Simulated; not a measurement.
# Is Yb (Fm-3m) a stable metal?

Question: is the lattice of Yb (Fm-3m) stable, and if so, what are its coupling constant and resistivity?

Calculated with an electronic-structure code; DFT PBE, scalar-relativistic, plane waves, PAW.

## (1) The structure

It takes space group Fm-3m (No. 225, cubic). Conventional cell: a = 5.486 Å, b = 5.486 Å, c = 5.486 Å, α = 90.00°, β = 90.00°, γ = 90.00°. Nearest to Yb lie 12 Yb at 3.88 Å.

## (2) Relaxation

The structure is brought to rest under this functional.

Contents of input.yaml:

```yaml
crystal:
  lattice:
    - [0.0, 2.7431, 2.7431]
    - [2.7431, 0.0, 2.7431]
    - [2.7431, 2.7431, 0.0]
  atoms:
    - { symbol: Yb, position: [0.0, 0.0, 0.0] }
kpoints:
  mp_grid: { grid: [8, 8, 8] }
hamiltonian:
  xc: pbe
scf:
  occupations: { method: gaussian, width: 0.01 }
output:
  forces: true
  stress: true
  eigenvalues: true
relax:
  adjacent_minimum: "off"
  f_tol: 0.005
  max_steps: 80
  cell: { stress_tol: 0.05 }
```

Launch:

```
$ dft run input.yaml --threads 4 --pin off --max-ram 10240MiB --backend cpu --events-out ev --progress --plain --runs-dir out
```

Numbers of over 12 decimals in the logs are rounded to 6 here.

Output:

```text
Engine: dft, aarch64-unknown-linux-gnu
Pseudopotentials: kind: paw
Pseudopotential: Yb, paw, valence charge 24, recommended cutoff 420 eV (normal), Yb.paw
Functional definition: PBE
  parameter kappa = 0.804
  parameter beta = 0.066725
  exchange = pbe_x(kappa = kappa, mu = beta*pi^2/3)
  correlation = pbe_c(beta = beta)
Crystal: 1 atoms, lattice volume = 41.281 Å³
Basis set: ecut = 420 eV, 869 PW (Γ), exchange–correlation on 54×54×54 points (8 copies of the dense FFT grid, shifted against one another)
Bands: 16, of which v1, the nominal top of the filled ones, is band 12 counted from 1 (11 counted from 0)
Symmetry: 48 space group operations
Space group: Fm-3m (ITA 225), of the structure as read, at distance tolerance 3.5e-5 Å
k-points: 29 of 512
Non-local potential: Yb, projectors of the file, l = 0: 3, l = 1: 2, l = 2: 2, l = 3: 3
PAW form: soft (Blöchl's): semilocal exchange-correlation on the pseudo side does not see the compensation charge
PAW one-centre angular grid: Yb, 590 points (default); XC on 64 Gauss nodes
Initial density: superposition of atomic densities (neutral atoms: chi_scale 0, normalization atom), corrected by the library's trained network
Initial wavefunctions: pseudopotential atomic-orbital guess
Functional: x = pbe(κ = 0.804, μ = 0.219515), c = pbe(β = 0.066725)
SCF iter   1: F=—  HF=-13795.004563 eV  |F-HF|=—  |Δ(HF+E_count)|=         —  Δρ=1.13e-2  dr2=4.54e-2  ethr=1.77e-3  ⟨swp⟩=5.2  Hψ=2425  notcnv=0
preconditioner: auto → none  [insulator: Δε(μ)=0.166 eV  Ē_g=9.712 eV  σ=0.010 eV  W_gap=0.75  n_scr=14 (ndim 8)  ℏωp=27.1 eV  f_vac=0.000  D(μ)=4.21/eV (n_scr^D=58)  ε∞_Penn≈8.8]
SCF iter   2: F=—  HF=-13794.990288 eV  |F-HF|=—  |Δ(HF+E_count)|=   1.43e-2  Δρ=2.89e-3  dr2=3.18e-3  ethr=1.89e-4  ⟨swp⟩=2.2  Hψ=1124  notcnv=0
SCF iter   3: F=—  HF=-13794.988389 eV  |F-HF|=—  |Δ(HF+E_count)|=   1.90e-3  Δρ=1.44e-3  dr2=7.66e-4  ethr=1.32e-5  ⟨swp⟩=3.3  Hψ=902  notcnv=0
SCF iter   4: F=—  HF=-13794.987799 eV  |F-HF|=—  |Δ(HF+E_count)|=   5.90e-4  Δρ=1.06e-4  dr2=4.69e-6  ethr=3.19e-6  ⟨swp⟩=2.1  Hψ=791  notcnv=0
SCF iter   5: F=—  HF=-13794.987793 eV  |F-HF|=—  |Δ(HF+E_count)|=   5.93e-6  Δρ=2.49e-5  dr2=3.54e-7  ethr=1.96e-8  ⟨swp⟩=2.8  Hψ=871  notcnv=0
SCF iter   6: F=-13794.987792 eV  HF=-13794.987792 eV  |F-HF|=2.72e-8  |Δ(HF+E_count)|=   4.59e-7  Δρ=1.06e-5  dr2=5.00e-8  ethr=4.17e-10  ⟨swp⟩=8.0  Hψ=2758  notcnv=0
SCF 1 converged in 6 iterations: F = -13794.987792 eV  dr2 = 5.00e-8
  greatest PAW one-centre occupation: 0.997 electrons in one spin orbital (limit 2), on the Yb atom at site 0 (counted from 0), in its partial waves of l = 0
relax step   1: F+E_penalty+E_count = -13794.98779232 eV  Δ(F+E_penalty+E_count) = +0.000e0 eV  max|allowed force component| = 0.000e0 eV/Å  Δτ_max = 0.0000 Å  P = -2.184 GPa  Ω = 41.281 Å³  (6 SCF iters, dr2 threshold 1.00e-7 eV, accepted)
Crystal: 1 atoms, lattice volume = 39.046 Å³
Basis set: ecut = 420 eV, 749 PW (Γ), exchange–correlation on 54×54×54 points (8 copies of the dense FFT grid, shifted against one another)
Initial density: handed on by an earlier stage of this run
Initial wavefunctions: those handed on with the density
iter 1 solved again at ethr=8.67e-5 eV; its pass at ethr=3.10e-3 eV (dr2=2.08e-2 eV) is discarded
SCF iter   1: F=—  HF=-13795.016497 eV  |F-HF|=—  |Δ(HF+E_count)|=         —  Δρ=8.45e-3  dr2=2.12e-2  ethr=8.67e-5  ⟨swp⟩=2.0  Hψ=3338  notcnv=0
preconditioner: auto → Kerker (q_TF=auto, 2.516 Å⁻¹)  [metal: Δε(μ)=0.010 eV  Ē_g=9.655 eV  σ=0.010 eV  W_gap=0.44  n_scr=14 (ndim 8)  ℏωp=27.9 eV  f_vac=0.000  D(μ)=3.83/eV (n_scr^D=58)]
SCF iter   2: F=—  HF=-13795.014657 eV  |F-HF|=—  |Δ(HF+E_count)|=   1.84e-3  Δρ=4.05e-3  dr2=4.85e-3  ethr=8.67e-5  ⟨swp⟩=1.9  Hψ=507  notcnv=0
preconditioner: auto → none  [insulator: Δε(μ)=0.013 eV  Ē_g=9.684 eV  σ=0.010 eV  W_gap=0.57  n_scr=14 (ndim 8)  ℏωp=27.9 eV  f_vac=0.000  D(μ)=3.28/eV (n_scr^D=50)  ε∞_Penn≈9.3]
SCF iter   3: F=—  HF=-13795.014409 eV  |F-HF|=—  |Δ(HF+E_count)|=   2.47e-4  Δρ=2.19e-4  dr2=1.66e-5  ethr=2.02e-5  ⟨swp⟩=2.9  Hψ=779  notcnv=0
SCF iter   4: F=—  HF=-13795.014419 eV  |F-HF|=—  |Δ(HF+E_count)|=   9.26e-6  Δρ=3.30e-5  dr2=2.44e-7  ethr=6.91e-8  ⟨swp⟩=2.8  Hψ=929  notcnv=0
SCF iter   5: F=—  HF=-13795.014419 eV  |F-HF|=—  |Δ(HF+E_count)|=   1.45e-7  Δρ=6.99e-6  dr2=1.53e-8  ethr=1.02e-9  ⟨swp⟩=2.3  Hψ=813  notcnv=0
SCF iter   6: F=-13795.014419 eV  HF=-13795.014419 eV  |F-HF|=1.65e-9  |Δ(HF+E_count)|=   6.96e-9  Δρ=1.99e-6  dr2=1.48e-9  ethr=6.38e-11  ⟨swp⟩=6.3  Hψ=2257  notcnv=0
SCF 2 converged in 6 iterations: F = -13795.014419 eV  dr2 = 1.48e-9
relax step   2: F+E_penalty+E_count = -13795.01441880 eV  Δ(F+E_penalty+E_count) = -2.663e-2 eV  max|allowed force component| = 0.000e0 eV/Å  Δτ_max = 0.0000 Å  P = -1.550 GPa  Ω = 39.046 Å³  energy of the carried Pulay correction = +7.197e-4 eV  (6 SCF iters, dr2 threshold 1.00e-7 eV, accepted)
Crystal: 1 atoms, lattice volume = 34.491 Å³
Basis set: ecut = 420 eV, 645 PW (Γ), exchange–correlation on 54×54×54 points (8 copies of the dense FFT grid, shifted against one another)
iter 1 solved again at ethr=1.07e-3 eV; its pass at ethr=3.10e-3 eV (dr2=2.58e-1 eV) is discarded
SCF iter   1: F=—  HF=-13795.052344 eV  |F-HF|=—  |Δ(HF+E_count)|=         —  Δρ=3.05e-2  dr2=2.51e-1  ethr=1.07e-3  ⟨swp⟩=1.3  Hψ=3444  notcnv=0
preconditioner: auto → none  [insulator: Δε(μ)=0.065 eV  Ē_g=9.783 eV  σ=0.010 eV  W_gap=0.50  n_scr=14 (ndim 8)  ℏωp=29.7 eV  f_vac=0.000  D(μ)=1.32/eV (n_scr^D=14)  ε∞_Penn≈10.2]
SCF iter   2: F=—  HF=-13795.037818 eV  |F-HF|=—  |Δ(HF+E_count)|=   1.45e-2  Δρ=1.52e-2  dr2=6.38e-2  ethr=1.05e-3  ⟨swp⟩=1.9  Hψ=542  notcnv=0
SCF iter   3: F=—  HF=-13795.032314 eV  |F-HF|=—  |Δ(HF+E_count)|=   5.50e-3  Δρ=2.88e-3  dr2=2.77e-3  ethr=2.66e-4  ⟨swp⟩=2.1  Hψ=794  notcnv=0
SCF iter   4: F=—  HF=-13795.031846 eV  |F-HF|=—  |Δ(HF+E_count)|=   4.67e-4  Δρ=1.78e-3  dr2=1.08e-3  ethr=1.15e-5  ⟨swp⟩=3.7  Hψ=1106  notcnv=0
SCF iter   5: F=—  HF=-13795.031792 eV  |F-HF|=—  |Δ(HF+E_count)|=   5.48e-5  Δρ=2.67e-4  dr2=2.16e-5  ethr=4.48e-6  ⟨swp⟩=3.0  Hψ=878  notcnv=0
SCF iter   6: F=—  HF=-13795.031783 eV  |F-HF|=—  |Δ(HF+E_count)|=   9.01e-6  Δρ=2.47e-4  dr2=1.77e-5  ethr=9.02e-8  ⟨swp⟩=2.1  Hψ=820  notcnv=0
SCF iter   7: F=—  HF=-13795.031779 eV  |F-HF|=—  |Δ(HF+E_count)|=   3.86e-6  Δρ=7.63e-5  dr2=1.66e-6  ethr=7.39e-8  ⟨swp⟩=2.1  Hψ=687  notcnv=0
SCF iter   8: F=-13795.031779 eV  HF=-13795.031779 eV  |F-HF|=1.16e-8  |Δ(HF+E_count)|=   1.13e-7  Δρ=5.68e-6  dr2=1.04e-8  ethr=4.17e-10  ⟨swp⟩=6.0  Hψ=2752  notcnv=0
SCF 3 converged in 8 iterations: F = -13795.031779 eV  dr2 = 1.04e-8
relax step   3: F+E_penalty+E_count = -13795.03177859 eV  Δ(F+E_penalty+E_count) = -1.736e-2 eV  max|allowed force component| = 0.000e0 eV/Å  Δτ_max = 0.0000 Å  P = +0.694 GPa  Ω = 34.491 Å³  energy of the carried Pulay correction = +2.422e-3 eV  (8 SCF iters, dr2 threshold 1.00e-7 eV, accepted)
[...]
relax step   4: F+E_penalty+E_count = -13795.03369507 eV  Δ(F+E_penalty+E_count) = -1.916e-3 eV  max|allowed force component| = 0.000e0 eV/Å  Δτ_max = 0.0000 Å  P = -0.023 GPa  Ω = 35.662 Å³  energy of the carried Pulay correction = +1.950e-3 eV  (6 SCF iters, dr2 threshold 1.00e-7 eV, accepted)
[...]
relax step   5: F+E_penalty+E_count = -13795.03257644 eV  Δ(F+E_penalty+E_count) = +1.119e-3 eV  max|allowed force component| = 0.000e0 eV/Å  Δτ_max = 0.0000 Å  P = -0.069 GPa  Ω = 35.662 Å³  stress off target by 6.94e-2 GPa  SCF on the basis re-selected at this cell (its energy is not comparable with the rows above)  (6 SCF iters)
[...]
relax step   6: F+E_penalty+E_count = -13795.03263583 eV  Δ(F+E_penalty+E_count) = -5.939e-5 eV  max|allowed force component| = 0.000e0 eV/Å  Δτ_max = 0.0000 Å  P = -0.005 GPa  Ω = 35.550 Å³  energy of the carried Pulay correction = +3.313e-5 eV  (6 SCF iters, dr2 threshold 1.21e-8 eV, accepted)
iter 1 solved again at ethr=1.20e-7 eV; its pass at ethr=3.10e-3 eV (dr2=2.88e-5 eV) is discarded
SCF iter   1: F=—  HF=-13795.032605 eV  |F-HF|=—  |Δ(HF+E_count)|=         —  Δρ=4.21e-6  dr2=1.48e-9  ethr=1.20e-7  ⟨swp⟩=4.3  Hψ=3981  notcnv=0
eigensolver tolerance schedule: the retry pair's looser diagonalisation over-reported the residual by 19490.51 of it (diagonalisation noise at 3.08 of the residual, at the tolerance the schedule requests for it); recorded, not acted on — ethr = c·dr2/N_el stays at c = 1.0e-1
preconditioner: auto → none  [insulator: Δε(μ)=0.073 eV  Ē_g=9.863 eV  σ=0.010 eV  W_gap=1.00  n_scr=14 (ndim 8)  ℏωp=29.2 eV  f_vac=0.000  D(μ)=0.00/eV (n_scr^D=0)  ε∞_Penn≈9.8]
SCF iter   2: F=—  HF=-13795.032606 eV  |F-HF|=—  |Δ(HF+E_count)|=   2.90e-7  Δρ=3.63e-6  dr2=2.64e-9  ethr=6.16e-12  ⟨swp⟩=4.0  Hψ=1377  notcnv=0
SCF iter   3: F=—  HF=-13795.032606 eV  |F-HF|=—  |Δ(HF+E_count)|=  2.98e-10  Δρ=1.53e-6  dr2=4.00e-10  ethr=6.16e-12  ⟨swp⟩=2.0  Hψ=668  notcnv=0
SCF iter   4: F=—  HF=-13795.032606 eV  |F-HF|=—  |Δ(HF+E_count)|=  1.27e-10  Δρ=4.67e-7  dr2=4.99e-11  ethr=1.67e-12  ⟨swp⟩=2.1  Hψ=700  notcnv=0
SCF iter   5: F=—  HF=-13795.032606 eV  |F-HF|=—  |Δ(HF+E_count)|=  2.00e-11  Δρ=2.05e-7  dr2=9.56e-12  ethr=1.00e-12  ⟨swp⟩=1.1  Hψ=492  notcnv=0
SCF iter   6: F=-13795.032606 eV  HF=-13795.032606 eV  |F-HF|=1.27e-11  |Δ(HF+E_count)|=  3.64e-12  Δρ=9.21e-8  dr2=1.97e-12  ethr=1.00e-12  ⟨swp⟩=6.0  Hψ=2110  notcnv=0
SCF 7 converged in 6 iterations: F = -13795.032606 eV  dr2 = 1.97e-12
relax step   7: F+E_penalty+E_count = -13795.03260577 eV  Δ(F+E_penalty+E_count) = +3.006e-5 eV  max|allowed force component| = 0.000e0 eV/Å  Δτ_max = 0.0000 Å  P = -0.006 GPa  Ω = 35.550 Å³  stress off target by 6.19e-3 GPa  SCF on the basis re-selected at this cell (its energy is not comparable with the rows above)  (6 SCF iters)
basis re-selected at this cell: Δ(F+E_penalty+E_count) = +3.006e-5 eV, ΔP = -0.001 GPa vs the last step (what re-selecting the basis moved, of the pressure what is left beyond the Pulay correction that the steps carried, after the strain that the cell walked since its last selection, with what the two solves' SCF thresholds leave and, on support functions, any second-order correction that the steps lacked; it is no measure of the basis error at this ecutwfc). This SCF's stress stands 6.19e-3 GPa from its target on what of the cell is left free (relax.cell.stress_tol is 5.00e-2 GPa) and its largest allowed force component is 0.00e0 eV/Å (relax.f_tol is 5.00e-3 eV/Å): [rest of the remark cut]
SCF converged after 6 iterations
Free energy (F): -13795.032606 eV
Harris-Foulkes:  -13795.032606 eV  (|F-HF|=1.27e-11)
Internal energy: -13795.032606 eV  (E = F + TS)
E sigma→0 (E₀):  -13795.032606 eV
Fermi energy:    10.841770 eV
--- Per-component energies (eV) ---
  E_band       = 3.480860
  E_kinetic    = 353.779252
  E_local      = -6265.186939  (includes V_loc(G=0)·N_el)
  E_nonlocal   = 551.242533
  E_hartree    = 2725.391788
  E_xc         = -162.830260
  E_vxc        = -202.706924  (∫ρ·V_xc dr)
  E_paw        = -7354.613240  (= ΣΔE_a)
  E_vpaw       = 115.569496  (= ΣTr[D̂ρ^β])
  E_aug_tail   = 0.000003  (compensation charges beyond the density's cutoff)
  E_ewald      = -3642.815742
  E_smearing   = -0.000000  (= −TS)
  E_closure    = 0.000000  (closes the sum)
  Σ components = -13795.032606   (vs F -13795.032606, Δ=0.00e0)
--- Forces (eV/Å), atoms counted from 1 ---
  atom   1  Yb    -0.00000000    -0.00000000    -0.00000000
  max |Σ_I F_I| component: 4.93e-32 eV/Å
--- Stress (GPa, compression-positive) ---
       -0.006195       0.000000      -0.000000
        0.000000      -0.006195      -0.000000
       -0.000000      -0.000000      -0.006195
  P = ⅓ Tr σ = -0.0062 GPa (-0.062 kbar)
--- Band table (eV; the first three rows and the last of 29) ---
  k-point 0: bands = [... 8 lower, 10.4257, 10.5211, 10.5211, 10.5211, 13.6807, 13.6807, 13.6807, 15.8407]
  k-point 1: bands = [... 8 lower, 10.4343, 10.5014, 10.5014, 10.5216, 13.2229, 13.8490, 13.8490, 15.6508]
  k-point 2: bands = [... 8 lower, 10.4469, 10.4733, 10.4733, 10.5229, 12.3444, 13.9219, 13.9219, 15.7895]
  k-point 28: bands = [... 8 lower, 10.4468, 10.4468, 10.4801, 10.8046, 11.6023, 11.6023, 13.6768, 17.9016]
--- Relaxed structure (5 steps of the walk, 5 accepted, 2 SCFs on fresh bases) ---
  F+E_penalty+E_count = -13795.03260577 eV   max|allowed force component| = 0.000e0 eV/Å   (the final SCF, on the basis selected at the relaxed cell)
  cell:  # Å, volume = 35.5500 Å³
    - [0, 2.609777, 2.609777]
    - [2.609777, 0, 2.609777]
    - [2.609777, 2.609777, 0]
  atoms:
    - { symbol: Yb, position: [0.0, 0.0, 0.0] }
```

Run time: 2.7 s. Hardware: 4 threads of Arm Neoverse V2, shared host; peak memory 0.32 GiB; 8.8 s of CPU time.

Step by step:

| step | energy less that of the first step (eV) | largest force component (eV/Å) | pressure (GPa) | volume (Å³) |
| --- | --- | --- | --- | --- |
| 1 | 0.0000 | 0.0000 | -2.18 | 41.28 |
| 2 | -0.0266 | 0.0000 | -1.55 | 39.05 |
| 3 | -0.0440 | 0.0000 | 0.69 | 34.49 |
| 4 | -0.0459 | 0.0000 | -0.02 | 35.66 |
| 5* | -0.0448 | 0.0000 | -0.07 | 35.66 |
| 6 | -0.0448 | 0.0000 | -0.01 | 35.55 |
| 7* | -0.0448 | 0.0000 | -0.01 | 35.55 |

Relaxation steps marked * repeat the geometry before them on a plane-wave basis chosen anew for their cell, so energy and pressure can jump there.

| conventional cell, symmetrised | before | after | change |
| --- | --- | --- | --- |
| a (Å) | 5.486 | 5.220 | -4.9 % |
| b (Å) | 5.486 | 5.220 | -4.9 % |
| c (Å) | 5.486 | 5.220 | -4.9 % |
| volume (Å³/atom) | 41.28 | 35.55 | -13.9 % |

The relaxed structure:

```
Yb
1.0
     0.00000    2.60978    2.60978
     2.60978    0.00000    2.60978
     2.60978    2.60978    0.00000
Yb
1
Cartesian
  0.0000 0.0000 0.0000
```

Numbers from this step:

```
gap by band count  : 0.07346 eV
pressure           : -0.006195 GPa
volume per atom    : 35.55 Å³
metallic on mesh   : no
gap on the k-mesh  : 0.07346 eV
direct gap on mesh : 0.2621 eV
VBM k              : 0.25, -0.5, -0.25
CBM k              : 0, -0.5, -0.5
```

The largest force is now zero by symmetry and the largest stress component 0.0062 GPa.

## (3) Relaxation

The cell moved far, so the relaxation is started again from the new cell to confirm it.

input.yaml, the sections that differ from step 2:

```yaml
crystal:
  lattice:
    - [0.0, 2.6097767791, 2.6097767791]
    - [2.6097767791, 0.0, 2.6097767791]
    - [2.6097767791, 2.6097767791, 0.0]
  atoms:
    - { symbol: Yb, position: [0.0, 0.0, 0.0] }
output:
  forces: true
  stress: true
  eigenvalues: true
  write_density: true
  write_potential: true
  elf: true
  volumetric_format: npy
# kpoints, hamiltonian, scf, relax: as in step 2
```

Output:

```text
[the first part of the log is left out]
  E_local      = -6265.186764  (includes V_loc(G=0)·N_el)
  E_nonlocal   = 551.242538
  E_hartree    = 2725.391639
  E_xc         = -162.830265
  E_vxc        = -202.706930  (∫ρ·V_xc dr)
  E_paw        = -7354.613275  (= ΣΔE_a)
  E_vpaw       = 115.569514  (= ΣTr[D̂ρ^β])
  E_aug_tail   = 0.000003  (compensation charges beyond the density's cutoff)
  E_ewald      = -3642.815742
  E_smearing   = -0.000000  (= −TS)
  E_closure    = -0.000000  (closes the sum)
  Σ components = -13795.032606   (vs F -13795.032606, Δ=0.00e0)
[...]
--- Stress (GPa, compression-positive) ---
       -0.006202       0.000000      -0.000000
        0.000000      -0.006202      -0.000000
       -0.000000       0.000000      -0.006202
  P = ⅓ Tr σ = -0.0062 GPa (-0.062 kbar)
--- Band table (eV; the first three rows and the last of 29) ---
[...]
--- Relaxed structure (1 steps of the walk, 1 accepted, 1 SCFs on fresh bases) ---
[...]
cell:  # Å, volume = 35.5500 Å³
    - [0.0, 2.6097767791, 2.6097767791]
    - [2.6097767791, 0.0, 2.6097767791]
    - [2.6097767791, 2.6097767791, 0.0]
  atoms:
    - { symbol: Yb, position: [0.0, 0.0, 0.0] }
```

It took 0.89 s on 4 threads; peak memory 0.31 GiB.

Little changed from the start: no atom moved by 0.005 Å and no cell edge by 0.1 %.

Numbers from this step:

```
pressure : -0.006202 GPa
```

Valence density in the ac plane of the conventional cell at fractional y = 0.000, with atoms of Yb within 0.2 Å of it. It is the smooth field of the valence electrons, not physical close to the nuclei.

Ten steps, logarithmic in the rise over the least value, from '0' (0 e/Å³) to '9' (33 e/Å³), each cell a mean:
```
97300000000258
64100000000135
21000000000012
00000000000000
00000133210000
00001477520000
00002699730000
00002589730000
00001356410000
00000122100000
00000000000000
32100000000013
75200000000147
97300000000269
```
Columns run along a (5.2 Å), rows up along c (5.2 Å), edges of the conventional cell, whose origin can differ from the input's. Atoms in or near the plane, at fractional coordinates: Yb at (0.00, 0.00), Yb at (0.50, 0.50).

Electrostatic potential energy in the ac plane of the conventional cell at fractional y = 0.000, with atoms of Yb within 0.2 Å of it. With pseudopotentials it is smooth inside the atoms' cores, unlike the true potential.

Ten even steps from '_' (-52 eV) to '@' (14 eV), each cell a mean:
```
__::++%%@@@@@@@@@@@@@@##--__
--==##@@@@@@@@@@@@@@@@%%++--
####%%@@@@@@@@@@@@@@@@@@%%##
@@@@@@@@@@@@%%%%%%@@@@@@@@@@
@@@@@@@@%%##++++**%%@@@@@@@@
@@@@@@@@##==::..--**%%@@@@@@
@@@@@@@@##--____..++%%@@@@@@
@@@@@@@@##--____::++%%@@@@@@
@@@@@@@@%%++----==##@@@@@@@@
@@@@@@@@@@%%######%%@@@@@@@@
%%%%@@@@@@@@@@@@@@@@@@@@@@%%
++**%%@@@@@@@@@@@@@@@@%%##++
..--**%%@@@@@@@@@@@@@@##==::
__..++%%@@@@@@@@@@@@@@##--__
```
Columns run along a (5.2 Å; values clipped at the 3rd and 97th percentile), rows up along c (5.2 Å), edges of the conventional cell, whose origin can differ from the input's. Atoms in or near the plane, at fractional coordinates: Yb at (0.00, 0.00), Yb at (0.50, 0.50).

ELF in the ac plane of the conventional cell at fractional y = 0.000, with atoms of Yb within 0.2 Å of it. It is the smooth field of the valence electrons, not physical close to the nuclei.

Ten even steps from '0' (0.11) to '9' (0.78), each cell a mean:
```
99501577630389
97202455530158
31001211121013
00010000000100
33300256400233
66301799840156
76303999960157
76303899950157
55301589720245
11210133100121
00001000001000
64002333330025
98401566630179
99601577630399
```
Columns run along a (5.2 Å), rows up along c (5.2 Å), edges of the conventional cell, whose origin can differ from the input's. Atoms in or near the plane, at fractional coordinates: Yb at (0.00, 0.00), Yb at (0.50, 0.50).

The largest force is now zero by symmetry and the largest stress component 0.0062 GPa, small enough for phonons.

(Continued in part 2 of 3.)

[Logs are printed without paths, hosts, clocks, repeated set-up lines and the standing remarks that a program may print on its own settings, such as how far it seeks lower states.]

[Hosts, paths, dates, database ids (printed as entryN), source tags and the programs' standing remarks are cut or masked in the printed files.]
